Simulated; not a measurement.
# λ, α²F and ρ(T) of TiTe2 (P-3m1), part 5 of 5

How good a conductor is TiTe2 (P-3m1) when only phonons scatter, and how much computing does the answer need?

DFT PBE, scalar-relativistic, plane waves, PAW; PAW set soft_1.

So far, coupling constant λ: step 6 (coupling and resistivity: q 2×2×1, k 6×6×3, scattering 8×8×8) 0.603; step 7 (scattering mesh 12×12×8, q mesh 3×3×1) 0.310; step 8 (displacement 0.005 Å, supercell 2×2×1, method fd) 0.603. Also log mean phonon energy ħω_log (meV): step 6 12.9; step 7 14.1; step 8 12.9. The relaxed cell has a = 3.780, c = 6.773 Å (conventional setting).

**9. Resistivity: q 3×3×2, k 9×9×4, scattering 12×12×8**

The next rung changes the q mesh, which sets the reach of the force constants and couplings; the k mesh of the density and its response.

File input.yaml:

```yaml
crystal:
  lattice:
    - [3.7801021787, 0.0, 0.0]
    - [-1.8900510893, 3.2736645157, 0.0]
    - [0.0, 0.0, 6.7728417163]
  atoms:
    - { symbol: Ti, position: [0.0, 0.0, 0.0] }
    - { symbol: Te, position: [0.6666666667, 0.3333333333, 0.2541967521] }
    - { symbol: Te, position: [0.3333333333, 0.6666666667, 0.7458032479] }
kpoints:
  mp_grid: { grid: [9, 9, 4] }
hamiltonian:
  xc: pbe
  pseudopotentials: { kind: paw, paw: { folder: soft_1 } }
scf:
  occupations: { method: methfessel_paxton, width: 0.2 }
output:
  eigenvalues: true
phonons:
  method: dfpt
  qmesh: [3, 3, 2]
  temperatures: { t_max: 1000, t_step: 50 }
  qpath:
    path:
      - [[0.0, 0.0, 0.0], [0.5, 0.0, 0.0], [0.33333333, 0.33333333, 0.0], [0.0, 0.0, 0.0], [0.0, 0.0, 0.5], [0.5, 0.0, 0.5], [0.33333333, 0.33333333, 0.5], [0.0, 0.0, 0.5]]
      - [[0.5, 0.0, 0.5], [0.5, 0.0, 0.0]]
      - [[0.33333333, 0.33333333, 0.5], [0.33333333, 0.33333333, 0.0]]
    npoints: 10
  electrical_resistivity:
    mesh: [12, 12, 8]
    temperatures: [20.0, 50.0, 77.0, 100.0, 150.0, 200.0, 300.0, 400.0, 600.0, 800.0]
  superconductivity: { mesh: [12, 12, 8] }
```

Command:

```bash
> dft run input.yaml --threads 4 --pin off --max-ram 12288MiB --backend cpu --events-out ev --progress --plain --runs-dir out
```

The program printed:

```text
[the first part of the log is left out]
  E_vxc        = -348.547344  (∫ρ·V_xc dr)
  E_paw        = -10385.585989  (= ΣΔE_a)
  E_vpaw       = -967.260835  (= ΣTr[D̂ρ^β])
  E_aug_tail   = 0.000106  (compensation charges beyond the density's cutoff)
  E_ewald      = -4205.642672
  E_smearing   = -0.001638  (= −TS)
  E_closure    = 0.000000  (closes the sum)
  Σ components = -16461.881531   (vs F -16461.881531, Δ=0.00e0)
--- Band table (eV; the first three rows and the last of 43) ---
  k-point 0: bands = ["-47.9060", "-26.8806", "-26.8806", "-26.8762", "-26.8762", "-26.8515", "-26.8515", "-26.8508", "-26.8508", "-26.8395", "-26.8376", "-24.1554", "-24.1554", "-24.1257", "-2.6436", "-1.3844", "4.6013", "7.9825", "7.9825", "9.7497", "9.9180", "9.9853", "9.9853", "10.6550", "10.6550", "12.7125", "12.7125"]
  k-point 1: bands = ["-47.9060", "-26.8809", "-26.8809", "-26.8760", "-26.8760", "-26.8515", "-26.8515", "-26.8507", "-26.8507", "-26.8392", "-26.8379", "-24.1554", "-24.1554", "-24.1257", "-2.5203", "-1.5956", "5.1274", "8.0036", "8.0036", "8.4215", "9.9820", "9.9820", "10.4002", "10.5502", "10.5502", "12.8564", "12.8564"]
  k-point 2: bands = ["-47.9060", "-26.8812", "-26.8812", "-26.8758", "-26.8758", "-26.8514", "-26.8514", "-26.8507", "-26.8507", "-26.8386", "-26.8386", "-24.1554", "-24.1554", "-24.1257", "-2.3074", "-1.8905", "6.0955", "7.0988", "8.0256", "8.0256", "9.9791", "9.9791", "10.4530", "10.4530", "10.5026", "12.9955", "12.9955"]
  k-point 42: bands = ["-47.9031", "-26.8791", "-26.8727", "-26.8727", "-26.8710", "-26.8548", "-26.8548", "-26.8532", "-26.8511", "-26.8333", "-26.8333", "-24.1862", "-24.1862", "-24.1051", "-0.7039", "-0.7039", "5.7121", "5.7121", "5.8773", "6.5554", "7.8162", "7.8162", "10.5810", "10.6005", "10.6005", "12.4130", "12.4130"]
--- Phonons (Γ-DFPT): 4 representative perturbations + reference (Σ response iterations 20) ---
  ASR residual: 5.038e-5 → 0.000e0 eV/Å²; symmetrization residual: 2.980e-7 eV/Å²
  ASR residual per site (eV/Å²): 5.04e-5 4.76e-5 4.76e-5
  Γ frequencies (cm⁻¹): 0.00 0.00 0.00 95.24 95.24 135.34 171.21 171.21 262.55
--- Phonons (arbitrary-q DFPT): 6 irreducible q on the 3×3×2 mesh ---
  q = [0.0000, 0.0000, 0.0000] (star 1, of the zone-centre solve; hermiticity 5.83e-8, symmetrization 8.50e-11): -0.00 -0.00 0.00 95.24 95.24 135.34 171.21 171.21 262.55
  q = [0.0000, 0.0000, -0.5000] (star 1, 4 solved perturbations in 276 linear systems a pass and spin channel, the states on 95 of 324 k-point pairs; hermiticity 5.68e-8, symmetrization 1.35e-9): 20.20 20.20 29.20 93.77 93.77 129.70 166.68 166.68 270.22
  q = [0.0000, 0.3333, 0.0000] (star 6, 6 solved perturbations on 180 of 324 k-point pairs; hermiticity 1.11e-7, symmetrization 1.95e-10): 63.42 67.43 88.06 96.69 117.62 126.00 131.25 207.19 239.96
  q = [0.0000, 0.3333, -0.5000] (star 6, 6 solved perturbations on 180 of 324 k-point pairs; hermiticity 7.12e-8, symmetrization 1.70e-10): 59.85 66.65 84.86 97.44 119.60 127.71 133.39 206.50 244.13
  q = [0.3333, 0.3333, 0.0000] (star 2, 4 solved perturbations in 476 linear systems a pass and spin channel, the states on 171 of 324 k-point pairs; hermiticity 3.49e-8, symmetrization 5.50e-9): 84.64 87.43 87.43 115.71 115.71 129.62 200.86 224.24 224.24
  q = [0.3333, 0.3333, -0.5000] (star 2, 4 solved perturbations in 476 linear systems a pass and spin channel, the states on 171 of 324 k-point pairs; hermiticity 2.38e-8, symmetrization 4.27e-9): 84.84 91.84 91.84 113.12 113.12 129.16 199.11 222.99 222.99
  sum rule: each row above includes the acoustic sum rule's correction from the zone centre's row sums; it moved no ω² by more than (0.53 cm⁻¹)²
  mesh force constants: q→R imaginary residual 0.00e0; ASR residual 5.038e-5 → 0.000e0 eV/Å²; symmetrization residual 7.994e-15 eV/Å²
  interpolated dispersion: 93 rows × 9 modes
  density of states and harmonic sums: on the 21×21×10 q-mesh, interpolated from the force constants of a 3×3×2 supercell (no non-analytic term)
  largest difference from the sums on the solved wave vectors: F 5.22e-2 eV, S 6.65e-5 and C_V 1.43e-5 eV/K
  zero-point energy: 0.071348 eV/cell   skipped modes (ω ≤ 0): 3   left out of the sums: 7.56e-5 of the cell's modes: C_V's classical limit lies that fraction below 3 k_B per atom; for a crystal, a wire or a layer, F and S can be off by more, and a phonons.interpolated_qmesh denser along its periods is the remedy for the sampling
Error: SIGTERM received: electrical resistivity: cancelled by the caller after 36864 completed wavevectors of the electron–phonon scattering
the run failed on this as well: cancelled with checks, solves or products behind the SCF's last iteration cut short or not begun: the result was reported, with what was finished by then. Run again (if it sets checkpoint.write, name a new directory there), the deck makes that work
The harmonic force constants that this run solved are whole in <dir>
```

The job ended after 14 min (4 threads of Arm Neoverse V1, shared host; peak memory 5.6 GiB).

The run was cut off at its time limit.

The program's message: “electrical resistivity: cancelled by the caller after 36864 completed wavevectors of the electron–phonon scattering”

The run did not finish in the time allowed, so it gives no couplings or resistivity.

**10. All runs side by side**

Series, by row:

```csv
run,change,level of theory,method,q mesh or supercell,k mesh,scattering mesh,smearing,volume (Å³/atom),N(E_F) (states/eV/spin),lambda,omega_log (meV),rho 300 K (μΩ cm),core-minutes,wall (s)
a,-,"PBE, scalar-relativistic, PAW; PAW set soft_1",dfpt,2x2x1,6x6x3,8x8x8,methfessel_paxton 0.2,27.94,2.698,0.6034,12.93,116,3.3,55
b,-,"PBE, scalar-relativistic, PAW; PAW set soft_1",dfpt,3x3x1,6x6x3,12x12x8,methfessel_paxton 0.2,27.94,0.7429,0.3098,14.1,104.8,6,96
w0,"finite displacements, step 0.005 Å","PBE, scalar-relativistic, PAW; PAW set soft_1",fd,2x2x1,6x6x3,8x8x8,methfessel_paxton 0.2,27.94,2.698,0.6033,12.93,116,3.3,53
```

**11. What came out**

* run: PBE, q 3×3×1, k 6×6×3, scattering 12×12×8
* coupling constant λ: 0.310
* log mean phonon energy ħω_log: 14.1 meV
* states at the Fermi level: 0.743 states/eV/spin/cell
* resistivity at 300 K: 63.7, 63.7, 187 μΩ cm (xx, yy, zz)
* Drude plasma energy: 2.90, 2.90, 1.22 eV (xx, yy, zz)
* resistivity times mean free path: 28.3, 28.3, 85.3 × 10⁻¹⁶ Ω m² (xx, yy, zz)
* change between its two finest scattering meshes: λ 9 %, resistivity at 300 K 65 %
* time of that run: 96 s

What this shows: On the last rung that gave a resistivity at the base settings (q 3×3×1, k 6×6×3, scattering 12×12×8), TiTe2 (P-3m1) has λ = 0.31 and a phonon-limited resistivity of 105 μΩ cm at 300 K. The coupling constant from the curve is λ = 0.31; modes below 15.1 meV give half. The coupling is weak (λ = 0.31), so phonons raise the electrons' mass at the Fermi surface by about 31 %. This may be a metal at this level alone: the functional, the spin order or a missing U can close a gap that the real material has. Values of ρ(T) under 50 K rest on the softest modes, mostly interpolated ones, and are the least sure of the table. The high-temperature form ρ = 2π k_B T λ_tr/(ħ ε₀ ω_p²) gives 70.9 μΩ cm along x at 300 K, against 63.7 from the Boltzmann equation. Conduction is anisotropic: the resistivity differs by a factor of 2.9 between the axes. By their share in the modes' patterns, Te atoms take 56 % of λ. The three lowest branches give 25 % of λ. By the run's own test, which takes the component that moves most, the resistivity at 300 K moves by 65 % between its two finest scattering meshes, so it is not converged. In the run quoted no mode is imaginary at the wavevectors of the 3×3×1 mesh; wavevectors off that mesh are interpolated. The q mesh has a single point along one axis, so the branches along it come from the interpolation and are rough. On the same meshes, finite displacements, step 0.005 Å moves λ from 0.603 to 0.603 and the resistivity at 300 K from 116 to 116 μΩ cm. Only scattering by harmonic phonons counts; impurities, grain boundaries and thermal expansion are left out. The phonon runs are not spin-polarised.

[Logs are printed without paths, hosts, clocks, repeated set-up lines and the standing remarks that a program may print on its own settings, such as how far it seeks lower states.]

[Hosts, paths, dates, database ids (printed as entryN), source tags and the programs' standing remarks are cut or masked in the printed files.]
